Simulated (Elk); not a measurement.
# CaCoS3: moments or none, part 3 of 3

Wanted: the moments of CaCoS3 and the energy gained by spin polarisation.

Elk 11.2.3 (patched build); PBEsol with U = 5.28 eV, J = 0.90 eV on Co d; all-electron APW+lo, Dirac cores, scalar-relativistic bands.

So far. Step 3 (Order 2, typed as no spin polarisation): It lies 0.941 meV a seeded atom over the first start. Step 4 (A faulty input): Spin-polarised states are built from the spinless ones, so without empty states the majority spin has nowhere to go; ten or more an atom are usual.

## (6) The lowest state with spin–orbit coupling

Level of this step: PBEsol with U = 5.28 eV, J = 0.90 eV on Co d; all-electron APW+lo, Dirac cores, scalar-relativistic bands with second-variational spin-orbit coupling (Elk).

Orbital moments arise only with spin–orbit coupling, and measured moments hold them.

The run goes on from the saved lowest state, with the moments along the z axis of the cell.

Contents of elk.in:

```
tasks
  1
  15

xctype
  22

rgkmax
  7.0

nempty
  14

swidth
  0.005

reducebf
  0.6

epsengy
  1e-05

maxscl
  100

lmaxi
  3

spinpol
  .true.

spinorb
  .true.

cmagz
  .true.

sppath
  './'

avec
  7.29021945865 0.00000000000 0.00000000000
  0.00000000000 7.29021945865 0.00000000000
  0.00000000000 0.00000000000 7.29021945865

atoms
  3
  'Ca.in'
  1
  0.0000000000 0.0000000000 0.0000000000   0.000000 0.000000 0.000000
  'Co.in'
  1
  0.5000000000 0.5000000000 0.5000000000   0.000000 0.000000 -0.000300
  'S.in'
  3
  0.0000000000 0.5000000000 0.5000000000   0.000000 0.000000 0.000000
  0.5000000000 0.0000000000 0.5000000000   0.000000 0.000000 0.000000
  0.5000000000 0.5000000000 0.0000000000   0.000000 0.000000 0.000000

ngridk
  6 6 6

dft+u
  1 1
  2 2 0.194036 0.033074
```

Run with:

```bash
$ OMP_NUM_THREADS=4 elk
```

Numbers of over 12 decimals in the logs are rounded to 6 here.

Log:

```text
Warning(linengy): could not find 2 linearisation energies in s.c. loop 2
Warning(linengy): could not find 2 linearisation energies in s.c. loop 3
Warning(linengy): could not find 2 linearisation energies in s.c. loop 4
Warning(linengy): could not find 2 linearisation energies in s.c. loop 5
Warning(linengy): could not find 2 linearisation energies in s.c. loop 6
Warning(linengy): could not find 2 linearisation energies in s.c. loop 7
Warning(linengy): could not find 2 linearisation energies in s.c. loop 8
Warning(linengy): could not find 2 linearisation energies in s.c. loop 9
Warning(linengy): could not find 2 linearisation energies in s.c. loop 10
Warning(linengy): could not find 2 linearisation energies in s.c. loop 11
Warning(linengy): could not find 2 linearisation energies in s.c. loop 12
Warning(linengy): could not find 2 linearisation energies in s.c. loop 13
Warning(linengy): could not find 2 linearisation energies in s.c. loop 14
Warning(linengy): could not find 2 linearisation energies in s.c. loop 15
Warning(linengy): could not find 2 linearisation energies in s.c. loop 16
Warning(linengy): could not find 2 linearisation energies in s.c. loop 17
Warning(linengy): could not find 2 linearisation energies in s.c. loop 18
Warning(linengy): could not find 2 linearisation energies in s.c. loop 19
Warning(linengy): could not find 2 linearisation energies in s.c. loop 20
Warning(linengy): could not find 2 linearisation energies in s.c. loop 21
Warning(gndstate): core states of species 2 leak from the muffin-tin :   0.7733601534E-02
Warning(gndstate): core states of species 3 leak from the muffin-tin :   0.1771935312E-02
Warning(gndstate): forces or DFT+U at lmaxo under 8 : 6
  [figures from our tests cut]: type lmaxo 8 and lmaxapw 10
Warning(chksvso): spin-orbit splittings by the second variation are low [figures from our tests cut]: local-orbitals by j (lorbdm 7 and 8, zora) mend levels alone
Warning(linengy): could not find 2 linearisation energies in s.c. loop 1

--- INFO.OUT ---
┌─────────────────────────┐
│ Elk code version 11.2.3 │
└─────────────────────────┘

All units are atomic (Hartree, Bohr, etc.)

┌──────────────────────────────────────────┐
│ Ground-state run resuming from STATE.OUT │
└──────────────────────────────────────────┘

Lattice vectors :
   7.290219459       0.000000000       0.000000000
   0.000000000       7.290219459       0.000000000
   0.000000000       0.000000000       7.290219459

Species : 1 (Ca)
 parameters loaded from : Ca.in
 name : calcium
 nuclear charge    :   -20.00000000
 electronic charge :    20.00000000
 atomic mass :    73057.72475
 muffin-tin radius :    2.400000000
 number of radial points in muffin-tin :    993
 inner part over the whole radius :   0.9970789793E-02
 number on inner part of muffin-tin    :    698
 approximate nuclear radius :   0.6614485811E-04
 number of mesh points to nuclear radius :    321
 atomic positions (lattice), magnetic fields (Cartesian) :
  1 :   0.00000000  0.00000000  0.00000000    0.00000000  0.00000000  0.00000000

Species : 2 (Co)
 parameters loaded from : Co.in
 name : cobalt
 nuclear charge    :   -27.00000000
 electronic charge :    27.00000000
 atomic mass :    107428.6517
 muffin-tin radius :    1.875709424
 number of radial points in muffin-tin :    993
 inner part over the whole radius :   0.9947174947E-02
 number on inner part of muffin-tin    :    696
 approximate nuclear radius :   0.7243775530E-04
 number of mesh points to nuclear radius :    338
 atomic positions (lattice), magnetic fields (Cartesian) :
  1 :   0.50000000  0.50000000  0.50000000    0.00000000  0.00000000  0.00000000

Species : 3 (S)
 parameters loaded from : S.in
 name : sulphur
 nuclear charge    :   -16.00000000
 electronic charge :    16.00000000
 atomic mass :    58450.91931
 muffin-tin radius :    1.719400305
 number of radial points in muffin-tin :    793
 inner part over the whole radius :   0.9874417601E-02
 number on inner part of muffin-tin    :    550
[...]
global magnetic field (Cartesian) :    0.000000000       0.000000000       0.000000000
 collinear magnetisation in z-direction

Number of Bravais lattice symmetries :   48
Number of crystal symmetries         :    8
Crystal has inversion symmetry
Real symmetric eigensolver will be used

k-point grid :      6     6     6
k-point offset :    0.000000000       0.000000000       0.000000000
k-point set is reduced with full crystal symmetry group
Total number of k-points :       44

Muffin-tin radius times maximum |G+k| :    7.000000000
 using average radius
Maximum |G+k| for APW functions       :    3.710020420
Maximum (1/2)|G+k|²                   :    6.882125758
Maximum |G| for potential and density :    12.00000000
Constant for pseudocharge density :    7
 order of it for each species :   14  14  14
 order of it for pair densities of each species (exact exchange by exxq0 0: 14) :   14   9   7
Radial integration step length :    1

G-vector grid sizes :     28    28    28
Number of G-vectors :    11123

Maximum angular momentum used for
 APW functions            :    8
 outer part of muffin-tin :    6
 inner part of muffin-tin :    3

Number of empty states         :     70
Total number of valence states :    184
Total number of core states    :     52

Third-order local-orbitals added for an l without core states : T
Total number of local-orbitals :     45

Exchange-correlation functional :     22     0     0
 PBEsol, Phys. Rev. Lett. 100, 136406 (2008)
 gradient requirement :    1
 generalised gradient approximation (GGA)

DFT+U calculation
 fully localised limit (FLL)
 see Phys. Rev. B 52, R5467 (1995)
 species : 2 (Co), l = 2, U =   0.19403600, J =   0.03307400

Smearing type :    3
 Fermi-Dirac
Smearing width :   0.5000000000E-02
Effective electronic temperature (K) :    1578.875124

Mixing type :    3
 Broyden mixing, J. Phys. A: Math. Gen. 17, L317 (1984)

Potential read in from STATE.OUT

┌──────────────────────────────┐
│ Self-consistent loop started │
└──────────────────────────────┘

[... earlier loops left out ...]

┌──────────────────┐
│ Loop number : 21 │
└──────────────────┘

Energies :
 Fermi                       :     0.484807
 sum of occupied eigenvalues :     -1843.0740273250
 electron kinetic            :      3301.7100395695
 core electron kinetic       :      3077.1141033983
 Coulomb                     :     -6399.5567726449
 Coulomb potential           :     -4922.7834032024
 nuclear-nuclear             :     -583.67888019416
 electron-nuclear            :     -6725.0983465556
 Hartree                     :      909.22045410482
 Madelung                    :     -3938.1650710437
 xc potential                :     -221.99966574330
 xc effective B-field        :    -0.99792463269048E-03
 external B-field            :      0.000000
 exchange                    :     -165.00360280456
 correlation                 :     -4.750377
 DFT+U                       :     0.417494
 electron entropic           :    -0.65587556024523E-02
 total energy                :     -3267.1897779768
 (external B-field energy excluded from total)

Density of states at Fermi energy :    79.61266019
 (states/Hartree/unit cell)

Estimated indirect band gap :   0.7932978817E-04
 from k-point 3 to k-point 10
Estimated direct band gap   :   0.1220484663E-02
 at k-point 23

Charges :
 core                        :    52.00000000
 valence                     :    43.00000000
 interstitial                :    11.63509071
 muffin-tins (core leakage)
  species : 1 (Ca)
   atom 1                    :    18.37681765     ( -0.1982189097E-06)
  species : 2 (Co)
   atom 1                    :    25.65725410     (  0.7733601534E-02)
  species : 3 (S)
   atom 1                    :    13.11027519     (  0.1771934861E-02)
   atom 2                    :    13.11027519     (  0.1771934861E-02)
   atom 3                    :    13.11028715     (  0.1771935312E-02)
 total in muffin-tins        :    83.36490929
 total calculated charge     :    94.98676339
 total charge                :    95.00000000
 error                       :   0.1323660661E-01

Moments :
 interstitial                :   0.1977142037E-01
 muffin-tins
  species : 1 (Ca)
   atom 1                    :   0.2093328167E-02
  species : 2 (Co)
   atom 1                    :   0.1786545314
  species : 3 (S)
   atom 1                    :   0.3142607109E-02
   atom 2                    :   0.3142607109E-02
   atom 3                    :   0.3108850783E-02
 total in muffin-tins        :   0.1901419246
 total moment                :   0.2099133450

┌──────────────────────────────┐
│ Self-consistent loop stopped │
└──────────────────────────────┘

Warning : core states of species 2 leak from the muffin-tin :   0.7733601534E-02

Warning : core states of species 3 leak from the muffin-tin :   0.1771935312E-02

Warning : forces or DFT+U at lmaxo under 8 : 6

Wrote STATE.OUT
```

The job ended after 8.4 min (4 threads of Arm Neoverse V1, shared host; peak memory 0.38 GiB).

Spin moment in the muffin-tin sphere by atom:

```tsv
atom	spin moment in the muffin-tin sphere (μB)
Ca1	0.002
Co2	0.179
S3	0.003
S4	0.003
S5	0.003
```

Numbers from this step:

```yaml
density_of_states_at_the_fermi_level: 2.926 states/eV/cell
moment_between_the_spheres: 0.01977 μB
magnetization: 0.2099 μB
final_state: ferromagnetic
```

Orbital moment <L> in the sphere by atom:

```tsv
atom	x (μB)	y (μB)	z (μB)	size
Ca1	0.0000	0.0000	-0.0001	0.0001
Co2	0.0000	0.0000	0.0185	0.0185
S3	0.0000	0.0000	-0.0008	0.0008
S4	0.0000	0.0000	-0.0008	0.0008
S5	0.0000	0.0000	0.0005	0.0005
```

## (7) What came out

```
lower run                                                            : with moments
largest site moment                                                  : 0.192 μB
run without spin seeds, over the lowest                              : 0.941 meV a seeded atom
with spin–orbit coupling: largest spin moment and its orbital moment : 0.179 and 0.0185 μB
```

What this shows: The crystal holds moments, up to 0.192 μB, and gains 0.941 meV a seeded atom by them. Spin polarisation gains little. Under a U a spinless open shell is left with part-filled orbitals, which the U penalises, so its energy is no clean measure of what the moments gain. The orbital moment is almost quenched. No antiferromagnetic order was tried, so the session says nothing on how the moments order. The net moment is no whole number, as in a metal, where a U can create or inflate moments that the crystal lacks. With a GGA and lmaxo under 10 this build's totals carry angular errors that reach some ten meV an atom in oxides, so smaller differences are in doubt. A linearisation energy was not found in some loops, which can move the energies.

[Logs and program files are shortened in this print: banners, set-up blocks, solver, clock and traceback lines can be left out without a mark of their own.]

[Logs are printed without paths, hosts, clocks, repeated set-up lines and the standing remarks that a program may print on its own settings, such as how far it seeks lower states.]

[Hosts, paths, dates, database ids (printed as entryN), source tags and the programs' standing remarks are cut or masked in the printed files.]

[Where a cell is said to come from a database of computed structures, the database is the Materials Project.]
